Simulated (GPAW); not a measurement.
**A GW run on KCl (Sylvite) in GPAW, with inputs changed**

A base run on KCl (Sylvite), then changed inputs.

Calculated with GPAW 26.7.0; PBE and many-body steps on it, plane waves.

## 1. The starting structure

It takes space group Fm-3m (No. 225, cubic). Conventional cell: a = 6.293 Å, b = 6.293 Å, c = 6.293 Å, α = 90.00°, β = 90.00°, γ = 90.00°. K has 6 Cl at 3.15 Å nearest. Nearest to Cl lie 6 K at 3.15 Å. Farther neighbours and most contacts between anions are not listed.

Structure file:

```
K Cl
1.0
     0.00000    3.14647    3.14647
     3.14647    0.00000    3.14647
     3.14647    3.14647    0.00000
K Cl
1 1
Direct
  0.00000 0.00000 0.00000
  0.50000 0.50000 0.50000
```

The cell and positions come from the Crystallography Open Database and are kept as given unless a step says otherwise.

## 2. Base

This step: GPAW 26.7.0; G0W0 on PBE, plane waves, PAW.

Now the one-shot GW correction: screening in the RPA, then the self-energy of the levels asked for.

Contents of run.py:

```python
import json
import numpy as np
from gpaw.mpi import world
from gpaw.response.g0w0 import G0W0

gw = G0W0('full.gpw',
    filename='gw',
    kpts=[0],
    bands=(6, 10),
    ecut=60,
    nbands=65,
    integrate_gamma='WS',
    ppa=True)
gw.calculate()
res = {mode: {k: v for k, v in r.items() if k != 'sigma_eskwn'}
       for mode, r in gw.all_results.items()}

if world.rank == 0:
    with open('result.json', 'w') as f:
        json.dump(res, f, default=lambda x: x.tolist())
```

Started as:

```sh
$ mpirun -n 4 gpaw python run.py
```

Numbers of over 12 decimals in the logs are rounded to 6 here.

What it wrote:

```text
Using integrator: PointIntegrator
FrequencyGridDescriptor(from 0.000+0.000j to 0.000+27.211j eV, 2 points)
Nonperiodic BCs:  [False False False]
Using integrator: PointIntegrator
FrequencyGridDescriptor(from 0.000+0.000j to 0.000+27.211j eV, 2 points)
Nonperiodic BCs:  [False False False]
  ___  _ _ _
 |   || | | |
 | | || | | |
 |__ ||_____|
 |___|

BZ k-points: Symmetries present (total): 48

  [... matrices ...]
64 k-points: 4 x 4 x 4 Monkhorst-Pack grid + [1/8,1/8,1/8]
8 k-points in the irreducible part of the Brillouin zone
       k-points in crystal coordinates                weights
   0:     0.00000000    0.00000000    0.00000000          1/64
   1:     0.25000000    0.25000000    0.00000000          6/64
   2:     0.25000000    0.25000000    0.25000000          8/64
   3:     0.50000000    0.25000000   -0.25000000          6/64
   4:     0.50000000    0.25000000    0.25000000         12/64
   5:     0.50000000    0.50000000    0.00000000          3/64
   6:     0.50000000    0.50000000    0.25000000         24/64
   7:     0.50000000    0.50000000    0.50000000          4/64

Distributing spins, k-points and bands (1 x 1 x 4) over 4 processes
Number of blocks: 1

Quasi particle states:
k-points (IBZ indices): [0]
Band range: (6, 10)
  [... matrices ...]
Computational parameters:
Plane wave cut-off: 60 eV
Number of bands: 65
Coulomb cutoff: None
Broadening: 0.1 eV

fxc modes: GW
Kernel: RPA
Using Godby-Needs plasmon-pole approximation:
  Fitting energy: i*E0, E0 = 1.000 Hartree
Summing all q:

Calculating screened Coulomb potential
No Coulomb truncation
FrequencyGridDescriptor(from 0.000+0.000j to 0.000+27.211j eV, 2 points)
Removing empty qpoint cache files...

Calculating chi0 body with:
    Ground state adapter containing:
    Number of spins: 1
    Number of kpoints: 64
    Number of irreducible kpoints: 8
    Number of completely occupied states: 8
    Number of partially occupied states: 8
    Occupied states memory: 1.6875 M / cpu

    Linear response parametrization:
    q_c: [0.0, 0.0, 0.0]
    Number of frequency points: 2
    Planewave cutoff: 60.0
    Number of bands: 65
    Number of planewaves: 59
    Broadening (eta): 1e-06
    comm.size: 4
    kncomm.size: 4
    blockcomm.size: 1

    Memory estimate of potentially large arrays:
        chi0_wGG: 0.106232 M / cpu
Integrating chi0 body.

Symmetries of q_c:
    Direct symmetries (Uq -> q): 48
    Indirect symmetries (TUq -> q): 0
In total 48 allowed symmetries.

  [... matrices ...]
8 groups of equivalent kpoints. 87.5% reduction.

Integral kind: response function
Integrating chi0 head and wings.

Symmetries of q_c:
    Direct symmetries (Uq -> q): 48
    Indirect symmetries (TUq -> q): 0
In total 48 allowed symmetries.

  [... matrices ...]
8 groups of equivalent kpoints. 87.5% reduction.

Integral kind: response function wings

Calculating chi0 body with:
    Ground state adapter containing:
    Number of spins: 1
    Number of kpoints: 64
    Number of irreducible kpoints: 8
    Number of completely occupied states: 8
    Number of partially occupied states: 8
    Occupied states memory: 1.6875 M / cpu

    Linear response parametrization:
[... the further q-points ...]

Results:
f:      Occupation numbers
eps:     KS-eigenvalues [eV]
vxc:     KS vxc [eV]
exx:     Exact exchange [eV]
sigma:   Self-energies [eV]
dsigma:  Self-energy derivatives
Z:       Renormalization factors
qp:      QP-energies [eV]

k-point 0 (0): (0.000, 0.000, 0.000)                GW
band       f     eps     vxc     exx   sigma  dsigma       Z      qp
                                                                   GW
   6   1.000  -0.329 -16.355 -20.768   2.308  -0.215   0.823  -2.061
   7   1.000  -0.329 -16.355 -20.768   2.308  -0.215   0.823  -2.061
   8   0.000   4.865  -7.907  -4.229  -2.797  -0.134   0.882   5.642
   9   0.000   8.030  -9.268  -4.312  -2.828  -0.138   0.879   9.901
```

Elapsed: 14 s, on 4 MPI ranks of Arm Neoverse V1, shared host; peak memory 1.1 GiB.

Numbers from this step:

```yaml
g0w0_gap_on_the_points_computed: 7.702 eV
least_direct_g0w0_gap_on_the_computed_points: 7.702 eV
z_at_the_valence_top: 0.8232
z_at_the_conduction_bottom: 0.8816
starting_gap_on_the_mesh: 5.194 eV
k_of_the_valence_top: 0, 0, 0
k_of_the_conduction_bottom: 0, 0, 0
```

The gap on the mesh goes from 5.19 eV to 7.70 eV, a correction of +2.51 eV.

## 3. Fit frequency of the plasmon pole

run.py: that of step 2 with these lines changed.

```diff
@@ -9,6 +9,7 @@
     bands=(6, 10),
-    ecut=60,
-    nbands=65,
+    ecut=80,
+    nbands=101,
     integrate_gamma='WS',
-    ppa=True)
+    ppa=True,
+    E0=10.0)
 gw.calculate()
```

Started as:

```sh
$ mpirun -n 4 gpaw python run.py
```

What it wrote:

```text
Using integrator: PointIntegrator
FrequencyGridDescriptor(from 0.000+0.000j to 0.000+10.000j eV, 2 points)
Nonperiodic BCs:  [False False False]
Using integrator: PointIntegrator
FrequencyGridDescriptor(from 0.000+0.000j to 0.000+10.000j eV, 2 points)
Nonperiodic BCs:  [False False False]
  ___  _ _ _
 |   || | | |
 | | || | | |
 |__ ||_____|
 |___|

BZ k-points: Symmetries present (total): 48

  [... matrices ...]
64 k-points: 4 x 4 x 4 Monkhorst-Pack grid + [1/8,1/8,1/8]
8 k-points in the irreducible part of the Brillouin zone
       k-points in crystal coordinates                weights
   0:     0.00000000    0.00000000    0.00000000          1/64
   1:     0.25000000    0.25000000    0.00000000          6/64
   2:     0.25000000    0.25000000    0.25000000          8/64
[...]
6:     0.50000000    0.50000000    0.25000000         24/64
   7:     0.50000000    0.50000000    0.50000000          4/64

Distributing spins, k-points and bands (1 x 1 x 4) over 4 processes
Number of blocks: 1

Quasi particle states:
k-points (IBZ indices): [0]
Band range: (6, 10)
  [... matrices ...]
Computational parameters:
Plane wave cut-off: 80 eV
Number of bands: 101
Coulomb cutoff: None
Broadening: 0.1 eV

fxc modes: GW
Kernel: RPA
Using Godby-Needs plasmon-pole approximation:
  Fitting energy: i*E0, E0 = 0.367 Hartree
Summing all q:

Calculating screened Coulomb potential
No Coulomb truncation
FrequencyGridDescriptor(from 0.000+0.000j to 0.000+10.000j eV, 2 points)
Removing empty qpoint cache files...

Calculating chi0 body with:
    Ground state adapter containing:
    Number of spins: 1
    Number of kpoints: 64
    Number of irreducible kpoints: 8
    Number of completely occupied states: 8
    Number of partially occupied states: 8
    Occupied states memory: 1.6875 M / cpu

    Linear response parametrization:
    q_c: [0.0, 0.0, 0.0]
    Number of frequency points: 2
    Planewave cutoff: 80.0
    Number of bands: 101
    Number of planewaves: 113
    Broadening (eta): 1e-06
    comm.size: 4
    kncomm.size: 4
    blockcomm.size: 1

    Memory estimate of potentially large arrays:
        chi0_wGG: 0.389679 M / cpu
Integrating chi0 body.

Symmetries of q_c:
    Direct symmetries (Uq -> q): 48
    Indirect symmetries (TUq -> q): 0
In total 48 allowed symmetries.

  [... matrices ...]
8 groups of equivalent kpoints. 87.5% reduction.

Integral kind: response function
Integrating chi0 head and wings.

Symmetries of q_c:
    Direct symmetries (Uq -> q): 48
    Indirect symmetries (TUq -> q): 0
In total 48 allowed symmetries.

  [... matrices ...]
8 groups of equivalent kpoints. 87.5% reduction.

Integral kind: response function wings

Calculating chi0 body with:
    Ground state adapter containing:
    Number of spins: 1
    Number of kpoints: 64
    Number of irreducible kpoints: 8
    Number of completely occupied states: 8
    Number of partially occupied states: 8
    Occupied states memory: 1.6875 M / cpu

    Linear response parametrization:
[... the further q-points ...]

Results:
f:      Occupation numbers
eps:     KS-eigenvalues [eV]
vxc:     KS vxc [eV]
exx:     Exact exchange [eV]
sigma:   Self-energies [eV]
dsigma:  Self-energy derivatives
Z:       Renormalization factors
qp:      QP-energies [eV]

k-point 0 (0): (0.000, 0.000, 0.000)                GW
band       f     eps     vxc     exx   sigma  dsigma       Z      qp
                                                                   GW
   6   1.000  -0.329 -16.355 -20.768   2.190  -0.242   0.805  -2.118
   7   1.000  -0.329 -16.355 -20.768   2.190  -0.242   0.805  -2.118
   8   0.000   4.865  -7.907  -4.229  -2.760  -0.155   0.866   5.660
   9   0.000   8.030  -9.268  -4.312  -2.863  -0.162   0.861   9.831
```

It took 21 s on 4 MPI ranks; peak memory 1.1 GiB; 85 s of CPU time.

This step gave:

* G0W0 gap on the points computed: 7.777 eV
* least direct G0W0 gap on the computed points: 7.777 eV
* Z at the valence top: 0.8050
* Z at the conduction bottom: 0.8661
* starting gap on the mesh: 5.194 eV
* k of the valence top: 0, 0, 0
* k of the conduction bottom: 0, 0, 0

Against G0W0 in GPAW (4×4×4 mesh, 65 bands, screening to 60 eV, Godby-Needs plasmon pole), the gap moves by +0.075 eV.

## 4. Response cutoff of 2 eV

run.py: that of step 3 with these lines changed.

```diff
@@ -9,7 +9,6 @@
     bands=(6, 10),
-    ecut=80,
-    nbands=101,
+    ecut=2,
+    nbands=28,
     integrate_gamma='WS',
-    ppa=True,
-    E0=10.0)
+    ppa=True)
 gw.calculate()
```

Started as:

```sh
$ mpirun -n 4 gpaw python run.py
```

What it wrote:

```text
Using integrator: PointIntegrator
FrequencyGridDescriptor(from 0.000+0.000j to 0.000+27.211j eV, 2 points)
Nonperiodic BCs:  [False False False]
Using integrator: PointIntegrator
FrequencyGridDescriptor(from 0.000+0.000j to 0.000+27.211j eV, 2 points)
Nonperiodic BCs:  [False False False]
  ___  _ _ _
 |   || | | |
 | | || | | |
 |__ ||_____|
 |___|

BZ k-points: Symmetries present (total): 48

  [... matrices ...]
64 k-points: 4 x 4 x 4 Monkhorst-Pack grid + [1/8,1/8,1/8]
8 k-points in the irreducible part of the Brillouin zone
       k-points in crystal coordinates                weights
   0:     0.00000000    0.00000000    0.00000000          1/64
   1:     0.25000000    0.25000000    0.00000000          6/64
   2:     0.25000000    0.25000000    0.25000000          8/64
[...]
6:     0.50000000    0.50000000    0.25000000         24/64
   7:     0.50000000    0.50000000    0.50000000          4/64

Distributing spins, k-points and bands (1 x 1 x 4) over 4 processes
Number of blocks: 1

Quasi particle states:
k-points (IBZ indices): [0]
Band range: (6, 10)
  [... matrices ...]
Computational parameters:
Plane wave cut-off: 2 eV
Number of bands: 28
Coulomb cutoff: None
Broadening: 0.1 eV

fxc modes: GW
Kernel: RPA
Using Godby-Needs plasmon-pole approximation:
  Fitting energy: i*E0, E0 = 1.000 Hartree
Summing all q:

Calculating screened Coulomb potential
No Coulomb truncation
FrequencyGridDescriptor(from 0.000+0.000j to 0.000+27.211j eV, 2 points)
Removing empty qpoint cache files...

Calculating chi0 body with:
    Ground state adapter containing:
    Number of spins: 1
    Number of kpoints: 64
    Number of irreducible kpoints: 8
    Number of completely occupied states: 8
    Number of partially occupied states: 8
    Occupied states memory: 1.6875 M / cpu

    Linear response parametrization:
    q_c: [0.0, 0.0, 0.0]
    Number of frequency points: 2
    Planewave cutoff: 2.0
    Number of bands: 28
    Number of planewaves: 1
    Broadening (eta): 1e-06
    comm.size: 4
    kncomm.size: 4
    blockcomm.size: 1

    Memory estimate of potentially large arrays:
        chi0_wGG: 3.0517578125e-05 M / cpu
Integrating chi0 body.

Symmetries of q_c:
    Direct symmetries (Uq -> q): 48
    Indirect symmetries (TUq -> q): 0
In total 48 allowed symmetries.

  [... matrices ...]
8 groups of equivalent kpoints. 87.5% reduction.

Integral kind: response function
Integrating chi0 head and wings.

Symmetries of q_c:
    Direct symmetries (Uq -> q): 48
    Indirect symmetries (TUq -> q): 0
In total 48 allowed symmetries.

  [... matrices ...]
8 groups of equivalent kpoints. 87.5% reduction.

Integral kind: response function wings

Calculating chi0 body with:
    Ground state adapter containing:
    Number of spins: 1
    Number of kpoints: 64
    Number of irreducible kpoints: 8
    Number of completely occupied states: 8
    Number of partially occupied states: 8
    Occupied states memory: 1.6875 M / cpu

    Linear response parametrization:
    q_c: [0.25, 0.25, 0.0]
    Number of frequency points: 2
    Planewave cutoff: 2.0
    Number of bands: 28
    Number of planewaves: 1
    Broadening (eta): 1e-06
    comm.size: 4
    kncomm.size: 4
    blockcomm.size: 1

    Memory estimate of potentially large arrays:
        chi0_wGG: 3.0517578125e-05 M / cpu
Integrating chi0 body.

Symmetries of q_c:
    Direct symmetries (Uq -> q): 8
    Indirect symmetries (TUq -> q): 0
In total 8 allowed symmetries.

  [... matrices ...]
18 groups of equivalent kpoints. 71.875% reduction.

Integral kind: response function

[... 2 further calls ...]

--- the script ended with ---
ValueError: zero-size array to reduction operation maximum which has no identity
```

Run time: 15 s. Hardware: 4 MPI ranks; peak memory 0.93 GiB.

The run stopped with an error after 15 s.

The program's words: ValueError: zero-size array to reduction operation maximum which has no identity

The fault put into this input: response cutoff of 2 eV.

## 5. Side by side

Times are wall times on 4 MPI ranks of Arm Neoverse V1, shared host, good to a factor of about two.

| run | mesh | bands | screening cutoff (eV) | DFT gap (eV) | gap on the mesh (eV) | direct (eV) | time |
| --- | --- | --- | --- | --- | --- | --- | --- |
| base | 4×4×4 | 65 | 60 | 5.194 | 7.702 | 7.702 | 14 s |
| fit frequency of the plasmon pole | 4×4×4 | 101 | 80 | 5.194 | 7.777 | 7.777 | 21 s |

## 6. Outcome

| Property | Result |
| --- | --- |
| base | 7.702 eV |
| fit frequency of the plasmon pole | 7.777 eV |
| known limits | not at the basis limit |

**Reading.** Fit frequency of the plasmon pole: +0.075 eV against base (keys changed: ecut_chi, nbands and E0; the shift is their joint effect). Bands and cutoff are finite, so the gap is not at the basis limit. The miss can reach some tenths of an eV and take either sign; the mesh is an error of its own. These stock PAW sets were not made for GW. In the G0W0 runs levels were corrected at 1 k point alone, so a gap called «on the mesh» is the least over those, and an edge elsewhere would be missed.

[Paths, hosts, dates, memory and timing lines, banners, echoed tables and standing remarks are left out of the program output.]

[Logs are printed without paths, hosts, clocks, repeated set-up lines and the standing remarks that a program may print on its own settings, such as how far it seeks lower states.]

[Runs of the session that timed out or met a known fault of the program may be left out.]

[Hosts, paths, dates, database ids (printed as entryN), source tags and the programs' standing remarks are cut or masked in the printed files.]
